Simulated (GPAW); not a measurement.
# Se K ELNES/XANES of MgSe (Fm-3m) from DFT

How does the Se K edge of MgSe (Fm-3m) move when the bonds are compressed or stretched?

Main program and level: GPAW 26.7.0; X-ray absorption from dipole matrix elements to empty bands, plane-wave PAW revPBE.

This is a report of a sequence of runs, with most program output left out.

The database entry behind the starting cell differs from later determinations by our own check (0.1 to 0.3 % short, probably kX units), so it need not match the best structure at ambient conditions.

**1. The starting structure**

The structure is cubic, space group Fm-3m (No. 225). The conventional cell has a = 5.451 Å, b = 5.451 Å, c = 5.451 Å, α = 90.00°, β = 90.00°, γ = 90.00°. Nearest to Se lie 6 Mg at 2.73 Å. Nearest to Mg lie 6 Se at 2.73 Å. Farther neighbours and most contacts between anions are not listed.

As a file:

```cif
data_structure
_symmetry_space_group_name_H-M 'Fm-3m'
_symmetry_Int_Tables_number 225
_cell_length_a 5.4510
_cell_length_b 5.4510
_cell_length_c 5.4510
_cell_angle_alpha 90.000
_cell_angle_beta 90.000
_cell_angle_gamma 90.000
_cell_volume 161.97
loop_
_atom_site_label
_atom_site_type_symbol
_atom_site_symmetry_multiplicity
_atom_site_Wyckoff_symbol
_atom_site_fract_x
_atom_site_fract_y
_atom_site_fract_z
_atom_site_occupancy
Se1 Se 4 b 0.50000 0.00000 0.00000 1
Mg1 Mg 4 a 0.00000 0.00000 0.00000 1
```

**2. Ground state of the crystal**

A plain self-consistent run shows whether there is a gap, which decides the set-up of the core-hole run.

scf.py reads:

```python
import numpy as np
from ase import Atoms
from ase.parallel import parprint, paropen
from gpaw import GPAW, PW, FermiDirac, Mixer, MixerDif, setup_paths
from gpaw.test import gen
setup_paths.insert(0, '.')
gen('Se', name='nch1s', xcname='revPBE', corehole=(1, 0, 0), write_xml=True)
from gpaw.mpi import world
world.barrier()

atoms = Atoms('SeMg',
    cell=[[0, 2.7255, 2.7255],
     [2.7255, 0, 2.7255],
     [2.7255, 2.7255, 0]],
    scaled_positions=[[0.5, 0.5, 0.5],
     [0, 0, 0]],
    pbc=True)
atoms.calc = calc = GPAW(legacy_gpaw=True, mode=PW(430), xc='revPBE', setups={0: 'nch1s'},
    kpts={'size': (8, 8, 8), 'gamma': True}, occupations=FermiDirac(0.05),
    charge=0, mixer=Mixer(0.1, 5, 50), maxiter=150,
    convergence={'density': 0.0001}, txt='scf.txt')
energy = atoms.get_potential_energy() + calc.get_reference_energy()
ef = calc.get_fermi_level()
out = dict(energy=energy, fermi=ef, forces=atoms.get_forces().tolist())
parprint(f'all-electron energy {energy:.4f} eV, Fermi level {ef:.4f} eV')
ev = np.array([[calc.get_eigenvalues(k, s) for k in range(len(calc.get_ibz_k_points()))] for s in range(calc.get_number_of_spins())])
out['homo'], out['lumo'], out['counts'] = ev[ev < ef].max(), ev[ev > ef].min(), sorted(set((ev < ef).sum((0, 2)).tolist()))
out['filled'] = (ev[:, 0] < ef).sum(1).tolist()
import json
with paropen('out.json', 'w') as f:
    json.dump(out, f)
```

Started as:

```
OMP_NUM_THREADS=1 mpirun -n 2 gpaw python scf.py
```

The job ended after 4.8 s (2 MPI ranks of Arm Neoverse V2, shared host; peak memory 0.16 GiB).

The mesh shows a gap of 1.94 eV, so the hole is first treated in a charged cell, without the excited electron.

**3. Reference energy of the supercell**

The photon energy needs a difference of total energies, so the cell and mesh of the coming hole run are first run without a hole.

scf.py: that of step 2 with these lines changed.

```diff
@@ -10,11 +10,17 @@
 
-atoms = Atoms('SeMg',
-    cell=[[0, 2.7255, 2.7255],
-     [2.7255, 0, 2.7255],
-     [2.7255, 2.7255, 0]],
+atoms = Atoms('Se4Mg4',
+    cell=[[0, -5.451, 0],
+     [-5.451, 0, 0],
+     [0, 0, -5.451]],
     scaled_positions=[[0.5, 0.5, 0.5],
-     [0, 0, 0]],
+     [0, 0.5, 0],
+     [0.5, 0, 0],
+     [0, 0, 0.5],
+     [0, 0, 0],
+     [0.5, 0, 0.5],
+     [0, 0.5, 0.5],
+     [0.5, 0.5, 0]],
     pbc=True)
 atoms.calc = calc = GPAW(legacy_gpaw=True, mode=PW(430), xc='revPBE', setups={0: 'nch1s'},
-    kpts={'size': (8, 8, 8), 'gamma': True}, occupations=FermiDirac(0.05),
+    kpts={'size': (4, 4, 4), 'gamma': True}, occupations=FermiDirac(0.02),
     charge=0, mixer=Mixer(0.1, 5, 50), maxiter=150,
```

Elapsed: 17 s, on 2 MPI ranks; peak memory 0.22 GiB; 34 s of CPU time.

Reference energy: -286268.085 eV with the cores included.

**4. Spectrum with FCH, Se atom 1**

The holes are 5.5 Å apart. In GPAW the data set carries the hole's charge, so charge=0 means a charged cell and charge=-1 a neutral one. The excited electron is left out and a uniform background balances the charge. After the field has converged, empty bands are computed with the density fixed and the dipole matrix elements are summed.

The absorber has 6 Mg at 2.73 Å (octahedral, site symmetry m-3m).

xas.py reads:

```python
import numpy as np
from ase import Atoms
from ase.parallel import parprint, paropen
from gpaw import GPAW, PW, FermiDirac, Mixer, MixerDif, setup_paths
from gpaw.test import gen
setup_paths.insert(0, '.')
gen('Se', name='fch1s', xcname='revPBE', corehole=(1, 0, 1), write_xml=True)
from gpaw.mpi import world
world.barrier()

atoms = Atoms('Se4Mg4',
    cell=[[0, -5.451, 0],
     [-5.451, 0, 0],
     [0, 0, -5.451]],
    scaled_positions=[[0.5, 0.5, 0.5],
     [0, 0.5, 0],
     [0.5, 0, 0],
     [0, 0, 0.5],
     [0, 0, 0],
     [0.5, 0, 0.5],
     [0, 0.5, 0.5],
     [0.5, 0.5, 0]],
    pbc=True)
atoms.calc = calc = GPAW(legacy_gpaw=True, mode=PW(430), xc='revPBE', setups={0: 'fch1s'},
    kpts={'size': (4, 4, 4), 'gamma': True}, occupations=FermiDirac(0.02),
    charge=0, mixer=Mixer(0.1, 5, 50), maxiter=150,
    convergence={'density': 0.0001}, txt='scf.txt')
energy = atoms.get_potential_energy() + calc.get_reference_energy()
ef = calc.get_fermi_level()
out = dict(energy=energy, fermi=ef, forces=atoms.get_forces().tolist())
parprint(f'all-electron energy {energy:.4f} eV, Fermi level {ef:.4f} eV')
ev = np.array([[calc.get_eigenvalues(k, s) for k in range(len(calc.get_ibz_k_points()))] for s in range(calc.get_number_of_spins())])
out['homo'], out['lumo'], out['counts'] = ev[ev < ef].max(), ev[ev > ef].min(), sorted(set((ev < ef).sum((0, 2)).tolist()))
out['filled'] = (ev[:, 0] < ef).sum(1).tolist()

from ase.units import Ha
from gpaw.xas import dipole_matrix_elements
nb = int(calc.get_number_of_electrons() / 2) + 99
top, nb = nb, nb + 8 + nb // 12
nscf = calc.fixed_density(kpts={'size': (4, 4, 4), 'gamma': True}, nbands=nb,
    convergence={'bands': top, 'eigenstates': 1e-5}, maxiter=60, txt='nscf.txt')
cell = atoms.cell.array
ops = [cell.T @ U.T @ np.linalg.inv(cell.T) for U in nscf.wfs.kd.symmetry.op_scc]
filled = [32]  # bands filled in the ground state, by spin
E = np.arange(-6, 34, 0.1)
fwhm = np.interp(E, [4, 25], [2.33, 3.5])
Y, X, zero, highest = 0, 0, 1e9, 1e9
for spin in range(nscf.get_number_of_spins()):
    wfs = nscf.wfs
    A = dipole_matrix_elements(wfs.setups[0])
    eps = np.zeros((wfs.kd.nibzkpts, nb))
    d = np.zeros((3, A.shape[1], wfs.kd.nibzkpts, nb), complex)
    for kpt in wfs.kpt_u:
        if kpt.s == spin and 0 in kpt.P_ani:
            eps[kpt.k] = kpt.eps_n * Ha
            d[:, :, kpt.k] = (kpt.weight * wfs.nspins / 2) ** 0.5 * np.inner(A, kpt.P_ani[0])
    world.sum(eps)
    world.sum(d)
    T = np.einsum('amkn,bmkn->abkn', d, d.conj()).real
    T = sum(np.einsum('ai,ijkn,bj->abkn', R, T, R) for R in ops) / len(ops)
    empty = np.ones_like(eps, bool) & (np.arange(nb) >= filled[spin])
    zero, highest = min(zero, eps[empty].min()), min(highest, eps[:, top - 1].min())
    lines = [(eps, T, empty)] if spin == 0 else lines + [(eps, T, empty)]
for eps, T, empty in lines:
    f = np.einsum('aakn->akn', T).reshape(3, -1)
    x = eps.ravel() - zero
    w = np.interp(x, E, fwhm) / 2.35482
    g = np.exp(-0.5 * ((E[:, None] - x) / w) ** 2) / (w * (2 * np.pi) ** 0.5)
    Y = Y + (f * empty.ravel()) @ g.T
    X = X + (f * ~empty.ravel()) @ g.T
out.update(E=E.round(2).tolist(), xas=Y.tolist(), xes=X.tolist(), zero=zero, valid=highest - zero, nk=len(eps), nb=nb)
for i in range(0, len(E), 10):
    parprint(f'{E[i]:7.2f}', *(f'{v:10.3e}' for v in Y[:, i]))
import json
with paropen('out.json', 'w') as f:
    json.dump(out, f)
```

Started as:

```
OMP_NUM_THREADS=1 mpirun -n 2 gpaw python xas.py
```

Elapsed: 62 s, on 2 MPI ranks; peak memory 0.3 GiB; 2.1 min of CPU time.

The Se K spectrum, Se atom 1, full core hole (charged cell) (energy from the lowest empty level; intensity scaled to a mean of 1 over the first 20 eV):

```
E (eV)  intensity
 -2.00       0.00
 -1.25       0.01
 -0.50       0.03
  0.25       0.11
  1.00       0.27
  1.75       0.51
  2.50       0.75
  3.25       0.95
  4.00       1.15
  4.75       1.38
  5.50       1.61
  6.25       1.77
  7.00       1.77
  7.75       1.58
  8.50       1.31
  9.25       1.07
 10.00       0.89
 10.75       0.76
 11.50       0.68
 12.25       0.65
 13.00       0.68
 13.75       0.80
 14.50       0.98
 15.25       1.12
 16.00       1.16
 16.75       1.10
 17.50       1.01
 18.25       0.93
 19.00       0.86
 19.75       0.78
 20.50       0.73
 21.25       0.73
 22.00       0.74
 22.75       0.74
 23.50       0.72
 24.25       0.73
 25.00       0.75
 25.75       0.78
 26.50       0.82
 27.25       0.84
 28.00       0.86
 28.75       0.89
```

Main maxima below 28 eV (height): 6.6 eV (1.79) and 15.8 eV (1.17). A K edge sees empty p states on the absorber.

The energy difference (zero at 12694 eV) isn't read as a photon energy: for so heavy an absorber the terms left out (the hole's spin, the functional's error) amount to tens of eV or more.

**5. Supercell without a hole, the energy reference**

The cell changes for the next run, so it gets a reference energy of its own.

The cell differs from the one that the last finished run ended in (a 5.451 → 5.282 Å, b 5.451 → 5.282 Å, c 5.451 → 5.282 Å).

scf.py: that of step 3 with these lines changed.

```diff
@@ -11,5 +11,5 @@
 atoms = Atoms('Se4Mg4',
-    cell=[[0, -5.451, 0],
-     [-5.451, 0, 0],
-     [0, 0, -5.451]],
+    cell=[[0, -5.28230304, 0],
+     [-5.28230304, 0, 0],
+     [0, 0, -5.28230304]],
     scaled_positions=[[0.5, 0.5, 0.5],
```

Started as:

```
OMP_NUM_THREADS=1 mpirun -n 2 gpaw python scf.py
```

The job ended after 18 s (2 MPI ranks; peak memory 0.22 GiB).

Reference energy: -286267.425 eV with the cores included.

**6. Spectrum with FCH, Se atom 1**

Shorter bonds are expected to push antibonding states and scattering resonances up, and longer ones down; the cell is scaled to test that.

Changed against the first core-hole run: volume scale from 1 to 0.91.

xas.py: that of step 4 with these lines changed.

```diff
@@ -11,5 +11,5 @@
 atoms = Atoms('Se4Mg4',
-    cell=[[0, -5.451, 0],
-     [-5.451, 0, 0],
-     [0, 0, -5.451]],
+    cell=[[0, -5.28230304, 0],
+     [-5.28230304, 0, 0],
+     [0, 0, -5.28230304]],
     scaled_positions=[[0.5, 0.5, 0.5],
@@ -37,3 +37,3 @@
 from gpaw.xas import dipole_matrix_elements
-nb = int(calc.get_number_of_electrons() / 2) + 99
+nb = int(calc.get_number_of_electrons() / 2) + 91
 top, nb = nb, nb + 8 + nb // 12
```

Started as:

```
OMP_NUM_THREADS=1 mpirun -n 2 gpaw python xas.py
```

The job ended after 52 s (2 MPI ranks; peak memory 0.29 GiB; 1.7 min of CPU time).

```csv
E (eV),first run,this run
-2.0,0.00,0.00
-1.0,0.01,0.01
0.0,0.08,0.05
1.0,0.27,0.22
2.0,0.59,0.55
3.0,0.89,0.85
4.0,1.15,1.04
5.0,1.46,1.28
6.0,1.73,1.52
7.0,1.77,1.67
8.0,1.49,1.62
9.0,1.14,1.34
10.0,0.89,1.12
11.0,0.73,0.93
12.0,0.65,0.75
13.0,0.68,0.66
14.0,0.86,0.71
15.0,1.09,0.89
16.0,1.16,1.10
17.0,1.07,1.14
18.0,0.96,1.06
19.0,0.86,0.97
20.0,0.76,0.87
21.0,0.73,0.76
22.0,0.74,0.71
23.0,0.73,0.72
24.0,0.72,0.71
25.0,0.75,0.68
26.0,0.80,0.69
27.0,0.83,0.74
28.0,0.86,0.79
29.0,0.90,0.83
```

Against the first run the r.m.s. difference is 12 %. The highest intensity below 24 eV goes from 6.6 eV (1.79) to 7.4 eV (1.69).

The photon energy of the zero moves by +0.26 eV.

**7. Reference energy of the supercell**

The cell and mesh change for the next run, so it gets a reference energy of its own.

The cell differs from the one that the last finished run ended in (a 5.282 → 5.558 Å, b 5.282 → 5.558 Å, c 5.282 → 5.558 Å).

scf.py: that of step 5 with these lines changed.

```diff
@@ -11,5 +11,5 @@
 atoms = Atoms('Se4Mg4',
-    cell=[[0, -5.28230304, 0],
-     [-5.28230304, 0, 0],
-     [0, 0, -5.28230304]],
+    cell=[[0, -5.5579095, 0],
+     [-5.5579095, 0, 0],
+     [0, 0, -5.5579095]],
     scaled_positions=[[0.5, 0.5, 0.5],
@@ -24,3 +24,3 @@
 atoms.calc = calc = GPAW(legacy_gpaw=True, mode=PW(430), xc='revPBE', setups={0: 'nch1s'},
-    kpts={'size': (4, 4, 4), 'gamma': True}, occupations=FermiDirac(0.02),
+    kpts={'size': (3, 3, 3), 'gamma': True}, occupations=FermiDirac(0.02),
     charge=0, mixer=Mixer(0.1, 5, 50), maxiter=150,
```

Started as:

```
OMP_NUM_THREADS=1 mpirun -n 2 gpaw python scf.py
```

Run time: 8.8 s. Hardware: 2 MPI ranks; peak memory 0.21 GiB; 17 s of CPU time.

Reference energy: -286268.159 eV with the cores included.

**8. Spectrum with FCH, Se atom 1**

Changed against the first core-hole run: volume scale from 1 to 1.06; the field's mesh follows (4×4×4 to 3×3×3).

xas.py: that of step 6 with these lines changed.

```diff
@@ -11,5 +11,5 @@
 atoms = Atoms('Se4Mg4',
-    cell=[[0, -5.28230304, 0],
-     [-5.28230304, 0, 0],
-     [0, 0, -5.28230304]],
+    cell=[[0, -5.5579095, 0],
+     [-5.5579095, 0, 0],
+     [0, 0, -5.5579095]],
     scaled_positions=[[0.5, 0.5, 0.5],
@@ -24,3 +24,3 @@
 atoms.calc = calc = GPAW(legacy_gpaw=True, mode=PW(430), xc='revPBE', setups={0: 'fch1s'},
-    kpts={'size': (4, 4, 4), 'gamma': True}, occupations=FermiDirac(0.02),
+    kpts={'size': (3, 3, 3), 'gamma': True}, occupations=FermiDirac(0.02),
     charge=0, mixer=Mixer(0.1, 5, 50), maxiter=150,
@@ -37,3 +37,3 @@
 from gpaw.xas import dipole_matrix_elements
-nb = int(calc.get_number_of_electrons() / 2) + 91
+nb = int(calc.get_number_of_electrons() / 2) + 105
 top, nb = nb, nb + 8 + nb // 12
```

Started as:

```
OMP_NUM_THREADS=1 mpirun -n 2 gpaw python xas.py
```

Run time: 55 s. Hardware: 2 MPI ranks; peak memory 0.3 GiB; 1.8 min of CPU time.

```
E (eV)  first run  this run
  -2.0       0.00      0.00
  -1.0       0.01      0.01
   0.0       0.08      0.08
   1.0       0.27      0.29
   2.0       0.59      0.61
   3.0       0.89      0.89
   4.0       1.15      1.20
   5.0       1.46      1.56
   6.0       1.73      1.84
   7.0       1.77      1.78
   8.0       1.49      1.41
   9.0       1.14      1.02
  10.0       0.89      0.79
  11.0       0.73      0.67
  12.0       0.65      0.65
  13.0       0.68      0.74
  14.0       0.86      0.97
  15.0       1.09      1.16
  16.0       1.16      1.15
  17.0       1.07      1.02
  18.0       0.96      0.90
  19.0       0.86      0.81
  20.0       0.76      0.74
  21.0       0.73      0.75
  22.0       0.74      0.76
  23.0       0.73      0.76
  24.0       0.72      0.77
  25.0       0.75      0.81
  26.0       0.80      0.84
  27.0       0.83      0.87
  28.0       0.86      0.91
  29.0       0.90      0.96
```

Against the first run the r.m.s. difference is 6 %. The highest intensity below 24 eV goes from 6.6 eV (1.79) to 6.4 eV (1.87).

The photon energy of the zero moves by -0.24 eV.

**9. Reference energy of the supercell**

The cell differs from the one that the last finished run ended in (a 5.558 → 5.610 Å, b 5.558 → 5.610 Å, c 5.558 → 5.610 Å).

scf.py: that of step 7 with these lines changed.

```diff
@@ -11,5 +11,5 @@
 atoms = Atoms('Se4Mg4',
-    cell=[[0, -5.5579095, 0],
-     [-5.5579095, 0, 0],
-     [0, 0, -5.5579095]],
+    cell=[[0, -5.60985559, 0],
+     [-5.60985559, 0, 0],
+     [0, 0, -5.60985559]],
     scaled_positions=[[0.5, 0.5, 0.5],
```

Started as:

```
OMP_NUM_THREADS=1 mpirun -n 2 gpaw python scf.py
```

Wall time 9.3 s (2 MPI ranks); peak memory 0.21 GiB; 19 s of CPU time.

Reference energy: -286268.128 eV with the cores included.

**10. Spectrum with FCH, Se atom 1**

Changed against the first core-hole run: volume scale from 1 to 1.09; the field's mesh follows (4×4×4 to 3×3×3).

xas.py: that of step 8 with these lines changed.

```diff
@@ -11,5 +11,5 @@
 atoms = Atoms('Se4Mg4',
-    cell=[[0, -5.5579095, 0],
-     [-5.5579095, 0, 0],
-     [0, 0, -5.5579095]],
+    cell=[[0, -5.60985559, 0],
+     [-5.60985559, 0, 0],
+     [0, 0, -5.60985559]],
     scaled_positions=[[0.5, 0.5, 0.5],
@@ -37,3 +37,3 @@
 from gpaw.xas import dipole_matrix_elements
-nb = int(calc.get_number_of_electrons() / 2) + 105
+nb = int(calc.get_number_of_electrons() / 2) + 108
 top, nb = nb, nb + 8 + nb // 12
```

Started as:

```
OMP_NUM_THREADS=1 mpirun -n 2 gpaw python xas.py
```

Elapsed: 57 s, on 2 MPI ranks; peak memory 0.31 GiB.

```
E (eV)  first run  this run
  -2.0       0.00      0.00
  -1.0       0.01      0.01
   0.0       0.08      0.09
   1.0       0.27      0.30
   2.0       0.59      0.61
   3.0       0.89      0.89
   4.0       1.15      1.22
   5.0       1.46      1.60
   6.0       1.73      1.89
   7.0       1.77      1.78
   8.0       1.49      1.36
   9.0       1.14      0.97
  10.0       0.89      0.74
  11.0       0.73      0.65
  12.0       0.65      0.65
  13.0       0.68      0.78
  14.0       0.86      1.02
  15.0       1.09      1.19
  16.0       1.16      1.14
  17.0       1.07      0.99
  18.0       0.96      0.88
  19.0       0.86      0.79
  20.0       0.76      0.75
  21.0       0.73      0.77
  22.0       0.74      0.77
  23.0       0.73      0.78
  24.0       0.72      0.80
  25.0       0.75      0.84
  26.0       0.80      0.86
  27.0       0.83      0.89
  28.0       0.86      0.94
  29.0       0.90      0.98
```

The scaled spectrum changes by 9 % r.m.s. The highest intensity below 24 eV goes from 6.6 eV (1.79) to 6.2 eV (1.91).

The photon energy of the zero moves by -0.37 eV.

**11. The volumes side by side**

```
volume  nearest distance (Å)  shift of the zero (eV)  maximum 1 (eV above own zero)  maximum 2 (eV above own zero)
  0.91                 2.641                   +0.26                            7.4                           16.8
     1                 2.725                   +0.00                            6.6                           15.8
  1.06                 2.779                   -0.24                            6.4                           15.4
  1.09                 2.805                   -0.37                            6.2                           15.2
```

The curves, each shifted by its zero's change so that they share one photon-energy axis, counted from the zero at V × 1:

```
E (eV)  V × 0.91  V × 1  V × 1.06  V × 1.09
  -2.0      0.00   0.00      0.00      0.00
  -1.0      0.00   0.01      0.02      0.03
   0.0      0.03   0.08      0.12      0.15
   1.0      0.16   0.27      0.37      0.41
   2.0      0.45   0.59      0.68      0.72
   3.0      0.79   0.89      0.96      1.00
   4.0      0.99   1.15      1.28      1.36
   5.0      1.21   1.46      1.65      1.74
   6.0      1.47   1.73      1.87      1.90
   7.0      1.64   1.77      1.71      1.64
   8.0      1.66   1.49      1.30      1.20
   9.0      1.42   1.14      0.95      0.87
  10.0      1.17   0.89      0.75      0.70
  11.0      0.98   0.73      0.65      0.64
  12.0      0.79   0.65      0.66      0.68
  13.0      0.67   0.68      0.79      0.86
  14.0      0.68   0.86      1.03      1.10
  15.0      0.83   1.09      1.18      1.19
  16.0      1.05   1.16      1.12      1.08
  17.0      1.14   1.07      0.98      0.95
  18.0      1.08   0.96      0.88      0.85
  19.0      0.99   0.86      0.79      0.77
  20.0      0.90   0.76      0.74      0.75
  21.0      0.78   0.73      0.75      0.77
  22.0      0.72   0.74      0.76      0.77
  23.0      0.72   0.73      0.76      0.78
  24.0      0.71   0.72      0.78      0.82
  25.0      0.69   0.75      0.82      0.85
  26.0      0.68   0.80      0.85      0.87
  27.0      0.72   0.83      0.88      0.91
  28.0      0.78   0.86      0.92      0.96
  29.0      0.82   0.90      0.96      0.98
```

**12. Results**

| Property | Result |
| --- | --- |
| absorber and edge | Se K, atom 1 of the ground-state input (counted from 1) |
| surroundings | 6 Mg at 2.73 Å (octahedral, site symmetry m-3m) |
| highest intensity below 24 eV | 6.6 eV above the zero, height 1.79 |

What this shows: From V × 0.91 to V × 1.09 the nearest distance grows by 0.164 Å and the zero moves by -0.63 eV. Above their own zero, the maxima move from 7.4 to 6.2 eV and from 16.8 to 15.2 eV. The one highest in energy moves most, in the direction that the rule ΔE·R² ≈ constant for scattering resonances gives. The Se K edge of atom 1, with 6 Mg at 2.73 Å (octahedral, site symmetry m-3m), has its highest intensity of the first 24 eV at 6.6 eV above the zero, 1.8 times the mean level of the first 20 eV (Gaussian full width 2.33 eV up to 4 eV, rising linearly to 3.5 eV at 25 eV). The script folds with a Gaussian, whereas the core hole's own line is a Lorentzian, so the onset is too steep and the first peak too high. The holes are only 5.5 Å apart, so the shape is probably not converged with cell size; no larger cell was run here. The structure is a published determination, not relaxed.

[Logs are printed without paths, hosts, clocks, repeated set-up lines and the standing remarks that a program may print on its own settings, such as how far it seeks lower states.]

[Hosts, paths, dates, database ids (printed as entryN), source tags and the programs' standing remarks are cut or masked in the printed files.]

[Lists of maxima count a maximum above −3 eV only where it reaches 4 % of the highest in the window and stands out from its surroundings by 2 % of it (1.5 % where it reaches 55 %); shoulders and weaker maxima are passed over, and of the rest the first, up to two pre-edge ones and the few strongest are named.]
